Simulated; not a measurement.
# V_N in AlN (P6_3mc), charge 0, part 2 of 3

One charge state (0) of a vacancy in AlN (P6_3mc), run in a cell of 72 host atoms with 1 N taken out.

Plane-wave PAW DFT, PBEsol and HSE06; relaxation and single points of a defect supercell.

So far: Set-up; Relaxation, PBEsol.

## (3) Single point

Level of this step: plane-wave PAW DFT, PBEsol; single point of a supercell; PAW set soft_1.

The energy is taken again at the zone centre alone, on the same structure.

The sampling is now the zone centre alone.

q0_M1.gamma/input.yaml

```yaml
crystal:
  checkpoint: "../q0_M1.relax.run"
  host: checkpoint
basis:
  ecutwfc: 420
  xc_grid: 2
hamiltonian:
  xc: pbesol
  pseudopotentials: { kind: paw, paw: { folder: soft_1 }, xc_functional: pbe }
kpoints:
  mp_grid: { grid: [1, 1, 1] }
magnetization:
  spin_polarized: true
  initial_magnetization: 1
  spin_locking: { lock_magnetization: hard }
scf:
  occupations: { method: fixed }
  max_iter: 60
output:
  forces: true
  charged_corrections:
    epsilon: [4.49, 4.49, 4.72]
    static_epsilon: [8.15, 8.15, 9.65]
    defect_position: [0.555556, 0.444444, 0.440482]
  eigenvalues: true
checkpoint:
  read: "../q0_M1.relax.run"
  write: "../q0_M1.gamma.run"
  compress: false
  write_wavefunctions: false
  write_every: 100000
```

On the command line:

```sh
$ dft run input.yaml --threads 8 --pin off --max-ram 18841MiB --backend cpu --events-out ev --progress --plain --runs-dir out
```

Numbers of over 12 decimals in the logs are rounded to 6 here.

Output:

```text
[...]
crystal.checkpoint: the structure is that of <dir>, a `relax` run, at its step 9: its result, under pbesol at a charge of 0 e; 71 atoms read, 0 with a starting moment; crystal.structure_sha256 for this input is
[...]
Crystal: 71 atoms, lattice volume = 753.149 Å³
Basis set: ecut = 420 eV, 14757 PW (Γ), exchange–correlation on 128×128×144 points (8 copies of the dense FFT grid, shifted against one another)
Bands: 213, of which v1, the nominal top of the filled ones, is band 142 counted from 1 (141 counted from 0)
Symmetry: 1 space group operations
[...]
k-points: 1
[...]
Starting moments: Σ|m| = 1 μB on 71 of 71 sites; this step starts from the density that it was given
[...]
iter 1 solved again at ethr=9.42e-5 eV; its pass at ethr=3.10e-3 eV (dr2=2.67e-1 eV) is discarded
[...]
SCF iter   9: F=-32227.191873 eV  HF=-32227.191873 eV  |F-HF|=1.76e-9  |Δ(HF+E_count)|=   1.02e-8  Δρ=3.14e-7 (↑3.14e-7 ↓3.04e-7)  dr2=2.88e-9  dr2_m=2.66e-11  M=1.000 μB ∫|m|=1.084 μB  ethr=1.84e-11  ⟨swp⟩=3.0  Hψ=928  notcnv=0
SCF 1 converged in 9 iterations: F = -32227.191873 eV  dr2 = 2.88e-9
[...]
SCF converged after 9 iterations
Stability checked in part: among states of this total moment the steps that led to this state did not find it unstable. No probe was made; neither looks for a lower state of another moment (fixed_total_moment; see scf.lower_state_search)
Magnetization: 1.0000 μB (142.0000 up, 141.0000 down)
Absolute magnetization: 1.0891 μB (∫|ρ↑−ρ↓|, with the PAW one-centre terms)
[...]
Per-site moments (μB) at R_I (Å): [(-0.000308468, 0.778860), (2.136134224105646e-5, 0.778391), (0.023474, 0.773533), [... 68 left out ...]
Free energy (F): -32227.191873 eV
[...]
Internal energy: -32227.191873 eV  (E = F + TS)
E sigma→0 (E₀):  -32227.191873 eV
Fermi energy:    10.337605 (↑ 10.337605, ↓ 6.925374) eV
[...]
--- Forces (eV/Å), atoms counted from 1 ---
  atom   1  Al     0.07431048     0.03441478    -0.30643839
  atom   2  Al    -0.15231099     0.07038193    -0.02102324
  [... 8 atoms left out ...]
  atom  11  N      0.09182845    -0.17209117     0.05108918
  [... 14 atoms left out ...]
  atom  26  Al     0.19520717     0.09229966     0.06955630
  [... 5 atoms left out ...]
  atom  32  N     -0.06573122    -0.05031178     0.03091378
  atom  33  Al     0.08284308    -0.09816728    -0.32810642
  atom  34  Al    -0.07689738     0.02542140     0.27644271
  atom  35  N     -0.08635800     0.09628083     0.03934480
  atom  36  Al     0.00428678     0.06540175    -0.25547509
  [... 20 atoms left out ...]
  atom  57  Al    -0.01348104    -0.20708645     0.26941547
  atom  58  N      0.02064832    -0.08820328     0.05962406
  atom  59  N      0.00491242     0.12310486     0.04562421
  [... 12 atoms left out ...]
  max |Σ_I F_I| component: 3.35e-6 eV/Å
--- Band table (eV) ---
[...]
```

Elapsed: 5.4 s, on 8 threads of Arm Neoverse V2, shared host; peak memory 1.3 GiB.

Under PBEsol at the zone centre alone the largest force component on this structure is 0.33 eV/Å, so it isn't at rest in these settings. Filled and empty levels lie 0.70 eV apart.

The largest moments in the atoms' spheres: N28 0.04, N66 0.03, N63 0.03, Al33 0.03, Al57 0.02, N3 0.02 μB.

## (4) Single point on the relaxed structure

This run also reports how far each state near the gap is spread, and the spin density at the nuclei.

The sampling is now one point at (¼, ¼, ¼).

q0_M1.quarter/input.yaml, as its differences from q0_M1.gamma/input.yaml of step 3:

```diff
@@ -10,3 +10,3 @@
 kpoints:
-  mp_grid: { grid: [1, 1, 1] }
+  mp_grid: { grid: [1, 1, 1], shift: [0.25, 0.25, 0.25] }
 magnetization:
@@ -25,5 +25,11 @@
   eigenvalues: true
+  eigenstates: { localisation: true }
+  populations: true
+  efg: {}
+  write_density: true
+  write_potential: true
+  volumetric_format: npy
 checkpoint:
   read: "../q0_M1.relax.run"
-  write: "../q0_M1.gamma.run"
+  write: "../q0_M1.quarter.run"
   compress: false
```

Output:

```text
[...]
Crystal: 71 atoms, lattice volume = 753.149 Å³
Basis set: ecut = 420 eV, 14757 PW (Γ), exchange–correlation on 128×128×144 points (8 copies of the dense FFT grid, shifted against one another)
Bands: 213, of which v1, the nominal top of the filled ones, is band 142 counted from 1 (141 counted from 0)
Symmetry: 1 space group operations
[...]
k-points: 1
[...]
SCF iter   1: F=—  HF=-32231.213340 eV  |F-HF|=—  |Δ(HF+E_count)|=         —  Δρ=1.05e-6 (↑1.05e-6 ↓1.02e-6)  dr2=3.09e-8  dr2_m=2.00e-10  M=1.000 μB ∫|m|=1.071 μB  β_m=0.30  ethr=3.46e-11  ⟨swp⟩=4.0  Hψ=986  notcnv=0
[...]
SCF iter   2: F=-32231.213340 eV  HF=-32231.213340 eV  |F-HF|=2.48e-9  |Δ(HF+E_count)|=   5.05e-9  Δρ=5.22e-7 (↑5.22e-7 ↓4.73e-7)  dr2=7.26e-9  dr2_m=1.25e-10  M=1.000 μB ∫|m|=1.071 μB  ethr=1.09e-11  ⟨swp⟩=5.5  Hψ=1567  notcnv=0
[...]
atom  57  Al V_zz =    +2.178135   η = 0.4509   by run symmetry: allowed
[...]
atom  58  N  V_zz =    +1.204615   η = 0.5210   by run symmetry: allowed
[...]
atom  59  N  V_zz =    +1.152185   η = 0.5414   by run symmetry: allowed
[...]
--- Band table (eV) ---
[...]
--- Löwdin populations: 71 sites ---
  site symbol       q [e]    m [muB]
     0     Al      1.9460     0.0026
     1     Al      1.9515     0.0020
  [... 8 atoms left out ...]
    10      N      5.9737     0.0075
  [... 14 atoms left out ...]
    25     Al      2.2041     0.1595
  [... 5 atoms left out ...]
    31      N      5.9701    -0.0030
    32     Al      2.1834     0.1293
    33     Al      2.2013     0.1296
    34      N      5.9772     0.0019
    35     Al      1.9663     0.0055
  [... 20 atoms left out ...]
    56     Al      2.2172     0.2103
    57      N      5.9708    -0.0023
    58      N      5.9734    -0.0016
  [... 12 atoms left out ...]
  spilling = 0.007873 (of n_electrons = 283.000000)
[key lines of the parts left out:]
SCF converged after 2 iterations
Magnetization: 1.0000 μB (142.0000 up, 141.0000 down)
Free energy (F): -32231.213340 eV
Fermi energy:    10.049094 (↑ 10.049094, ↓ 7.273817) eV
```

The job ended after 9.3 s (8 threads; peak memory 1.8 GiB; 69 s of CPU time).

States next to the filling edge at the first k-point, on the run's own zero (eigenstates.tsv). The participation number counts the atoms that a state is spread over, of 71; bands count from 0.

```
spin  band  energy (eV)  occupation  participation  largest share on  share
down   135        6.331        1.00           42.8               N31   0.04
down   136        6.477        1.00           36.3               N38   0.08
down   137        6.495        1.00           43.3               N23   0.04
down   138        6.568        1.00           38.0               N47   0.04
down   139        6.659        1.00           40.7               N54   0.04
down   140        7.274        1.00           13.6              Al34   0.14
down   141       10.775        0.00           12.3              Al57   0.17
down   142       11.004        0.00           14.1              Al33   0.16
down   143       11.085        0.00           12.7              Al34   0.16
down   144       12.101        0.00           67.8              Al40   0.02
down   145       12.130        0.00           67.0              Al30   0.02
  up   136        6.465        1.00           36.3               N38   0.08
  up   137        6.488        1.00           43.0               N23   0.04
  up   138        6.563        1.00           37.9               N47   0.04
  up   139        6.651        1.00           40.4               N54   0.04
  up   140        7.050        1.00           15.6              Al34   0.12
  up   141       10.049        1.00           11.2              Al57   0.17
  up   142       10.875        0.00           13.7              Al33   0.14
  up   143       10.962        0.00           13.4              Al26   0.14
  up   144       12.046        0.00           64.0              Al33   0.03
  up   145       12.110        0.00           66.9              Al45   0.02
  up   146       12.306        0.00           61.6              Al57   0.03
```

Under PBEsol at one point at (¼, ¼, ¼), the highest filled state is spin up, spread over 11 of 71 atoms, and the lowest empty one, 0.73 eV above it, is spin down, spread over 12 of 71 atoms.

Valence electrons by atom (Löwdin), nearest atoms first, with the excess over far atoms of the same element, which can also hold differences between inequivalent host sites (the log counts sites from 0):

```
atom  distance from the centre (Å)  electrons  excess
Al34                          1.83      2.201   0.254
Al26                          1.86      2.204   0.256
Al33                          1.87      2.183   0.236
Al57                          1.89      2.217   0.270
 N32                          3.01      5.970  -0.021
 N59                          3.01      5.973  -0.017
 N35                          3.03      5.977  -0.014
 N58                          3.06      5.971  -0.020
```

The largest moments in the atoms' spheres: N28 0.04, Al57 0.03, N42 0.03, Al26 0.03, N63 0.02, N66 0.02 μB.

Isotropic hyperfine couplings from the contact spin densities (Fermi contact term with core polarisation, no dipolar part), the largest:

```
atom  isotope  distance from the centre (Å)  contact spin density (e/Å³)  A (MHz)
Al57     27Al                          1.89                         1.67    288.8
Al26     27Al                          1.86                         1.46    252.4
Al33     27Al                          1.87                        0.687    118.7
Al18     27Al                          4.79                        0.454     78.4
Al34     27Al                          1.83                        0.444     76.7
Al41     27Al                          4.79                        0.172     29.8
 N66      14N                          3.16                        0.580     27.8
  N3      14N                          3.14                        0.510     24.4
Al30     27Al                          4.78                        0.129     22.2
 N28      14N                          3.14                        0.463     22.2
```

Spin density in the ac plane at fractional y = 0.444, through the centre, with atoms of Al and N within 0.45 Å of it.

Ten even steps from '0' (-0.43 × 1e-2 e/Å³) to '9' (2.27 × 1e-2 e/Å³), each cell a mean:
```
11111111111111111111111111
11111122111111111111112211
11111121111111111111112211
11111111111111111111111111
11111111211111111111221111
11111111211111111111121111
11111111111111111111111111
11111111111111211111111111
11111111111112332111111111
11111111111113454211111111
11111111111013566421111111
11111111111001356432111111
11111133111000012221110111
11111143112221000011110111
11111122123455421011111111
11111111124699853211111111
11111111123577543221111111
11111111112333222211111111
11111111111111111111111111
11111111111111111111111111
11111111111111111111111111
11111111111111111111111111
11111111111111111111111111
11111111111111111111111111
```
Columns run along a (9.3 Å), rows up along c (10.0 Å). Atoms in or near the plane, at fractional coordinates: Al at (0.22, 0.25), N at (0.23, 0.44), Al at (0.22, 0.75), N at (0.22, 0.94), Al at (0.55, 0.25), Al at (0.56, 0.75), N at (0.56, 0.94), Al at (0.89, 0.25), N at (0.89, 0.44), Al at (0.89, 0.75), N at (0.89, 0.94).

Electrostatic potential energy in the ac plane at fractional y = 0.444, through the centre, with atoms of Al and N within 0.45 Å of it. With pseudopotentials it is smooth inside the atoms' cores, unlike the true potential.

Values in eV, 13 rows by 16 columns, each cell a mean:
```
  4   3  -4 -31 -20   5   2   3 -25 -28   1   3   5 -16 -31  -8
 10  10   6 -10  -2   9  10   8  -6  -8   8  10  10   1 -11   4
  8   9  -2   1  -2   4   9   2  -2   0   0   9   6  -3   2  -3
  7   8  -3   5  -1   3   9   0   1   3  -1   8   5  -3   5  -4
 10  10   7   2   4   9  10   8   3   2   8  10  10   5   2   6
  6   5   9  10  10   8   5   7  10  10   8   6   8  10  10   9
  1   0   3 -16  -9   5  -1   4  10  11   6   1   5  -7 -17   1
  8   8   2 -25 -16   8   8   9  10  11   9   8   8 -13 -26  -1
  9  10   4  -3  -1   8  10   6  -1  -2   5  10   8   0  -3   2
  7   8  -4   9   1   2   8  -1   4   5  -2   8   4  -1  10  -4
  8   9   1  -2  -2   6   9   4  -2  -2   4   9   7  -2  -2   0
  9   9   9   9   9   9   9   9   9   9   9   9   9   9   9   9
  1   0   7   4   6   4  -1   5   6   5   6  -1   3   7   3   7
```
Columns run along a (9.3 Å; values clipped at the 3rd and 97th percentile), rows up along c (10.0 Å). Atoms in or near the plane, at fractional coordinates: Al at (0.22, 0.25), N at (0.23, 0.44), Al at (0.22, 0.75), N at (0.22, 0.94), Al at (0.55, 0.25), Al at (0.56, 0.75), N at (0.56, 0.94), Al at (0.89, 0.25), N at (0.89, 0.44), Al at (0.89, 0.75), N at (0.89, 0.94).

Valence density in the ac plane at fractional y = 0.444, through the centre, with atoms of Al and N within 0.45 Å of it. It is the smooth field of the valence electrons, not physical close to the nuclei.

Ten even steps from '_' (0.1 e/Å³) to '@' (3.4 e/Å³), each cell a mean:
```
______..==%%@@++..______::**@@%%--..____..--##@@##::
______..++@@@@++..______::##@@@@==..______--%%@@##::
________::++++::..______..--**==::________..==++--..
__________......__________......____________......__
____________________________________________________
____________________________________________________
......____________......____________......__________
......____________......____________....____________
____________________________________________________
____________________________________________________
____________________________________________________
________..----::..________________________..::--::..
______..--%%@@++::______________________..--%%@@**::
______..==@@@@**::______________________..==%%@@**::
________::==++--..________________________::==++--..
__________......____________________________......__
____________________________________________________
____________________________________________________
......____________......__________........__________
......____________......__________........__________
____________________________________________________
____________________________________________________
____________________________________________________
________..----..________..::--::..________..::--::..
```
Columns run along a (9.3 Å), rows up along c (10.0 Å). Atoms in or near the plane, at fractional coordinates: Al at (0.22, 0.25), N at (0.23, 0.44), Al at (0.22, 0.75), N at (0.22, 0.94), Al at (0.55, 0.25), Al at (0.56, 0.75), N at (0.56, 0.94), Al at (0.89, 0.25), N at (0.89, 0.44), Al at (0.89, 0.75), N at (0.89, 0.94).

## (5) Single point on the relaxed structure

The relaxed structure is kept and the sampling changed to a 2×2×2 shifted mesh.

The sampling is now a 2×2×2 shifted mesh.

q0_M1.mesh/input.yaml

```yaml
crystal:
  checkpoint: "../q0_M1.relax.run"
  host: checkpoint
basis:
  ecutwfc: 420
  xc_grid: 2
hamiltonian:
  xc: pbesol
  pseudopotentials: { kind: paw, paw: { folder: soft_1 }, xc_functional: pbe }
kpoints:
  mp_grid: { grid: [2, 2, 2], shift: [0.5, 0.5, 0.5] }
magnetization:
  spin_polarized: true
  initial_magnetization: 1
  spin_locking: { lock_magnetization: hard }
scf:
  occupations: { method: fixed }
  max_iter: 60
output:
  forces: true
  charged_corrections:
    epsilon: [4.49, 4.49, 4.72]
    static_epsilon: [8.15, 8.15, 9.65]
    defect_position: [0.555556, 0.444444, 0.440482]
  eigenvalues: true
checkpoint:
  read: "../q0_M1.relax.run"
  write: "../q0_M1.mesh.run"
  compress: false
  write_wavefunctions: false
  write_every: 100000
```

Output:

```text
[...]
Crystal: 71 atoms, lattice volume = 753.149 Å³
Basis set: ecut = 420 eV, 14757 PW (Γ), exchange–correlation on 128×128×144 points (8 copies of the dense FFT grid, shifted against one another)
Bands: 213, of which v1, the nominal top of the filled ones, is band 142 counted from 1 (141 counted from 0)
Symmetry: 1 space group operations
[...]
k-points: 4 of 8 (time reversal used)
[...]
SCF iter   9: F=-32230.181469 eV  HF=-32230.181469 eV  |F-HF|=1.89e-10  |Δ(HF+E_count)|=   1.63e-9  Δρ=1.04e-7 (↑1.04e-7 ↓1.04e-7)  dr2=3.15e-10  dr2_m=4.92e-12  M=1.000 μB ∫|m|=1.056 μB  ethr=1.57e-12  ⟨swp⟩=2.6  Hψ=2978  notcnv=0
SCF 1 converged in 9 iterations: F = -32230.181469 eV  dr2 = 3.15e-10
[...]
SCF converged after 9 iterations
[...]
Magnetization: 1.0000 μB (142.0000 up, 141.0000 down)
Absolute magnetization: 1.0602 μB (∫|ρ↑−ρ↓|, with the PAW one-centre terms)
[...]
Per-site moments (μB) at R_I (Å): [(-0.000241608, 0.778860), (-1.274255627814565e-5, 0.778391), (0.020332, 0.773533), [... 68 left out ...]
Free energy (F): -32230.181469 eV
[...]
Internal energy: -32230.181469 eV  (E = F + TS)
E sigma→0 (E₀):  -32230.181469 eV
Fermi energy:    10.275758 (↑ 10.275758, ↓ 7.275564) eV
[...]
--- Forces (eV/Å), atoms counted from 1 ---
  atom   1  Al     0.05289533    -0.00189683    -0.12686247
  atom   2  Al    -0.09316307     0.05705587     0.00787518
  [... 8 atoms left out ...]
  atom  11  N      0.06844592    -0.05730677     0.00890058
  [... 14 atoms left out ...]
  atom  26  Al     0.12835981     0.04025812     0.00051300
  [... 5 atoms left out ...]
  atom  32  N     -0.04553682     0.00275576     0.00233666
  atom  33  Al     0.10877124    -0.07397824    -0.09405178
  atom  34  Al    -0.04599611     0.05650044     0.11150761
  atom  35  N     -0.04360989     0.03420472     0.03407806
  atom  36  Al     0.00091507     0.01577817    -0.07625137
  [... 20 atoms left out ...]
  atom  57  Al    -0.02631369    -0.09202859     0.07570987
  atom  58  N      0.04197478    -0.00831938     0.04219890
  atom  59  N     -0.02531462     0.07149606    -0.00466971
  [... 12 atoms left out ...]
  max |Σ_I F_I| component: 8.51e-6 eV/Å
--- Band table (eV; the first three rows and the last of 8) ---
[...]
[... further k-points left out ...]
```

Elapsed: 40 s, on 8 threads; peak memory 5.5 GiB; 5.1 min of CPU time.

Under PBEsol at a 2×2×2 shifted mesh the largest force component on this structure is 0.13 eV/Å, so it isn't at rest in these settings. Filled and empty levels lie 0.47 eV apart.

The largest moments in the atoms' spheres: N28 0.04, N66 0.03, Al57 0.03, N63 0.02, N42 0.02, Al33 0.02 μB.

(Continued in part 3 of 3.)

[Logs are printed without paths, hosts, clocks, repeated set-up lines and the standing remarks that a program may print on its own settings, such as how far it seeks lower states.]

[Hosts, paths, dates, database ids (printed as entryN), source tags and the programs' standing remarks are cut or masked in the printed files.]

[A defect's name tells the site on which it was built; relaxed atoms can leave that site.]

[For some hosts the program warned that the k-mesh of the response run may be too coarse for force constants and the static dielectric constant; such warnings are not shown here.]
